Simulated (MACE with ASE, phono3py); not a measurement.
# Lattice thermal conductivity of ZnSe at 800 K and 100 K, extrapolated from 200–500 K

Zinc-blende ZnSe is used for infrared windows and laser lenses, which heat up when they absorb part of the beam and are sometimes cooled far below room temperature. A designer often has its conductivity at only a few temperatures near 300 K and must extend it both ways. Here rows at 200, 300 and 500 K are carried to 800 K and to 100 K. The first attempt at 800 K contains an error, which is found and corrected further on.

## Starting point and data

In a cubic crystal the phonons conduct heat according to

$$\kappa=\frac13\sum C\,v^2\,\tau ,$$

where each mode has heat capacity $C$ per volume, group velocity $v$ and lifetime $\tau$. Treating each mode as relaxing independently is the first approximation. Above the Debye temperature $C$ is constant, and at fixed volume so is $v$. The temperature then enters through $\tau$ alone.

| quantity | symbol | value | unit | origin |
| --- | --- | --- | --- | --- |
| upper withheld temperature | $T^*$ | 800 | K | setting of the series |
| lower withheld temperature | $T_l$ | 100 | K | setting of the series |
| conductivity at 200 K | $\kappa_1$ | 22.38 | W/(m K) | computed [1] |
| conductivity at 500 K | $\kappa_3$ | 9.025 | W/(m K) | computed [1] |

[1] Computed: phono3py 4.10.0, machine-learned interatomic potential MACE-MPA-0 medium (trained on PBE and PBE+U energies and forces), no electrons; phono3py on the potential's forces.

The conductivities are computed, with three-phonon and natural isotope scattering, from the forces of a machine-learned potential. The starting structure came from the Crystallography Open Database.

## First attempt at 800 K

Three-phonon scattering changes linearly with temperature when the modes are fully excited. Since $\kappa$ follows $\tau$, it is continued along the straight line through the rows at 200 and 500 K:

$$\kappa(800\ \mathrm K)=9.025+\frac{9.025-22.38}{500-200}\,(800-500)=-4.330\ \mathrm{W/(m\,K)} .$$

A negative conductivity would send heat from cold to hot. The line already crosses zero near 700 K, where nothing in the physics stops phonons from carrying heat. The units are right, so the fault must lie in the law.

## What is linear in temperature

The occupation $n$ of a mode governs the scattering *rate* $1/\tau$, not the lifetime. For $k_BT$ large against $\hbar\omega$,

$$n+\tfrac12\simeq\frac{k_BT}{\hbar\omega}+\frac{\hbar\omega}{12\,k_BT}.$$

The leading term gives $1/\tau\propto T$, hence $\kappa\propto 1/T$. The quantity to draw as a straight line is therefore the resistivity $W=1/\kappa$, which can grow without limit while $\kappa$ stays positive.

Three corrections matter on cooling:

- The heat capacity falls, by the relative amount $(\hbar\omega/k_BT)^2/12$ at first. This raises $W$ above proportionality. So does the second term above in processes where a phonon splits, whose rate contains $(n_1+\tfrac12)+(n_2+\tfrac12)$.
- Where a phonon merges with a partner, the rate contains $n_1-n_2$ with $\omega_2>\omega_1$. The second terms then leave $-\hbar(\omega_2-\omega_1)/12k_BT$, which lowers $W$. This is the onset of the freezing of the scattering partners. It is known best from umklapp processes, but in this calculation normal processes, which make up about half of the scattering at 300 K, count as resistive too.
- Isotopes add a rate independent of $T$. While it is small against the three-phonon rate, it takes from $\kappa$ an amount proportional to $1/T^2$, and so adds a constant to $W$.

The first two corrections are of relative order $1/T^2$ and enter $W$ as a term in $1/T$. Over a limited range the whole is approximated by

$$W=a+bT .$$

## The fitted line

With $W$ in $10^{-3}$ m K/W, $W=1000/\kappa$. The deviations from the means are $u$ for temperature and $w$ for resistivity.

Fitted rows, W = 1000/κ; u = T less its mean, w = W less its mean; the sums of the last two columns are S_xx and S_xy (computed: phono3py 4.10.0, machine-learned interatomic potential MACE-MPA-0 medium (trained on PBE and PBE+U energies and forces), no electrons; phono3py on the potential's forces):

| κ (W/(m K)) | T (K) | W (10⁻³ m K/W) | u | w | u² | u·w |
| --- | --- | --- | --- | --- | --- | --- |
| 22.38 | 200 | 44.68 | −133.3 | −29.503 | 17769 | 3933 |
| 14.91 | 300 | 67.07 | −33.3 | −7.113 | 1109 | 237 |
| 9.025 | 500 | 110.80 | 166.7 | 36.617 | 27789 | 6104 |
| sum | 1000 | 222.55 |  |  | 46667 | 10274 |
| mean | 333.3 | 74.183 |  |  |  |  |

The least-squares slope and intercept are

$$b=\frac{S_{xy}}{S_{xx}}=\frac{10274}{46667}=0.2202\times10^{-3}\ \mathrm{m\,K/W\ per\ K},$$

$$a=\bar W-b\bar T=74.183-0.2202\times333.3=0.790\times10^{-3}\ \mathrm{m\,K/W}.$$

Residuals of the line, W less (intercept + slope × T) (arithmetic):

| T | W | line | residual |
| --- | --- | --- | --- |
| 200 | 44.68 | 44.830 | −0.150 |
| 300 | 67.07 | 66.850 | 0.220 |
| 500 | 110.80 | 110.890 | −0.090 |

The squared residuals are summed and divided by $n-2=1$, and the root gives a scatter $s=0.28\times10^{-3}$ m K/W. With one degree of freedom this is only a rough measure, and the sign of so small an intercept is not secure.

The corrected value at 800 K, and its counterpart at 100 K, are

$$\kappa^*_W=\frac{1000}{0.790+0.2202\times800}=5.651\ \mathrm{W/(m\,K)},$$

$$\kappa_{l,W}=\frac{1000}{0.790+0.2202\times100}=43.84\ \mathrm{W/(m\,K)}.$$

## The power law

The engineer's form $\kappa=\kappa_{300}(T/300\ \mathrm K)^{-m}$ is a straight line of $\ln\kappa$ against $\ln T$. Drawn through the outer rows, it has

$$m=\frac{\ln(22.38/9.025)}{\ln(500/200)}=\frac{0.9082}{\ln 2.5}=0.991 .$$

Starting from the nearer outer row in each case,

$$\kappa^*_{\rm pow}=9.025\left(\frac{800}{500}\right)^{-0.991}=5.665\ \mathrm{W/(m\,K)},$$

$$\kappa_{l,\rm pow}=22.38\left(\frac{100}{200}\right)^{-0.991}=44.48\ \mathrm{W/(m\,K)}.$$

The two forms can be checked against each other. For the line, $d\ln W/d\ln T=bT/W=1-a/W$. At 300 K

$$\frac aW=\frac{0.790}{0.790+0.2202\times300}=0.012 ,$$

so the local exponent lies about 0.01 below one, close to $m$.

## Why the intercept is small

A second set of computed conductivities, for the isotopically pure crystal, shows what the isotopes contribute.

Resistivity added by isotopes: 1000/κ with natural isotopes less that of the isotopically pure crystal (computed: phono3py 4.10.0, machine-learned interatomic potential MACE-MPA-0 medium (trained on PBE and PBE+U energies and forces), no electrons; phono3py on the potential's forces):

| T (K) | κ pure (W/(m K)) | ΔW (10⁻³ m K/W) |
| --- | --- | --- |
| 200 | 24.53 | 3.92 |
| 300 | 15.89 | 4.14 |
| 500 | 9.392 | 4.33 |

They add about 4 in the units of the table, several times $a$. Without them the intercept would be near −3. The near-proportionality of $W$ to $T$ is thus a cancellation: isotopes raise the intercept, and the freezing of scattering partners, which outweighs the other three-phonon corrections, lowers it.

The cancellation does not make the curve straight. $W$ rises by 22.39 from 200 to 300 K. At 500 K it stands about 1 short of where that slope would have taken it. The isotope part accounts for roughly a quarter of this shortfall; the rest is in the three-phonon part. A line fitted to a curve that bends downward lies above it beyond both ends, so it should give too low a $\kappa$ at both withheld temperatures.

## Comparison with the full calculation

The references are the same kind of calculation, made at the withheld temperatures.

| quantity | model | reference value | unit | model less reference |
| --- | --- | --- | --- | --- |
| κ at 800 K, linear resistivity | 5.651 | 5.693 (a) | W/(m K) | −0.042 (−0.7 %) |
| κ at 800 K, power law | 5.665 | 5.693 (a) | W/(m K) | −0.028 (−0.5 %) |
| κ at 100 K, linear resistivity | 43.84 | 48.04 (a) | W/(m K) | −4.2 (−8.7 %) |
| κ at 100 K, power law | 44.48 | 48.04 (a) | W/(m K) | −3.6 (−7.4 %) |

(a) Full calculation of the withheld temperature, by phono3py 4.10.0, machine-learned interatomic potential MACE-MPA-0 medium (trained on PBE and PBE+U energies and forces), no electrons; phono3py on the potential's forces.

All four estimates are low, as the bend requires. At 800 K the misses are below one per cent, and either law will serve. The power law's small lead has a plain origin: with $m$ below one, its $W$ also bends slightly downward, and it passes exactly through the 500 K row. This is no general reason to prefer it, because the exponent must finally tend to one, a limit that the line contains and a fixed power does not.

At 100 K both laws fall short by 7 to 9 per cent. The sign identifies the main cause. The falling heat capacity would make the true $\kappa$ lower than a continued $1/T$ law, whereas the calculation gives a higher one, so the loss of scattering partners prevails. In $W$ the line misses by about 2 at 100 K and by about 1.3 at 800 K, in the units of the fit. The miss in per cent is so much larger on the cold side mainly because $W$ itself is far smaller there.

The agreement tests the extrapolation, not the conductivity of real ZnSe. Such potentials tend to be too soft, and the relaxation-time solution counts normal processes as resistive, which lowers $\kappa$, though most in stiff crystals of light atoms.

## Range of validity

The laws hold for bulk, undoped ZnSe from about 200 K upward, as long as three-phonon scattering dominates. At high temperature, four-phonon scattering and thermal expansion, both left out of the calculation, make the real conductivity fall faster than $1/T$; the 800 K values are likely to be too high on that account.

Below 200 K the umklapp rate dies away and $\kappa$ climbs more steeply than either law. At still lower temperatures isotopes, defects and the crystal's surfaces limit it, and it finally falls with the heat capacity. Boundaries matter sooner in thin films and fine-grained material, once the grain or film size is comparable with the phonon mean free path. Heavy doping adds scattering by impurities and carriers, and the carriers may then conduct some heat themselves.

Measured cost of this study's runs, whether or not they are used above (MACE-MPA-0, ZnSe), all on 2 threads of Arm Neoverse V2, shared host:

| program | run | atoms | supercell | third-order supercell | dense mesh | runs | wall time |
| --- | --- | --- | --- | --- | --- | --- | --- |
| MACE with ASE | relax cell and atoms | 2 | – | – | – | 1 | 6.3 s |
| MACE with ASE | second- and third-order force constants | 2 in the unit cell | 4×4×4 | 3×3×3 | – | 1 | 2.9 min |
| phono3py | three-phonon scattering from given force constants | 2 in the unit cell | 4×4×4 | 3×3×3 | 15×15×15 | 2 | 15 to 18 s each |
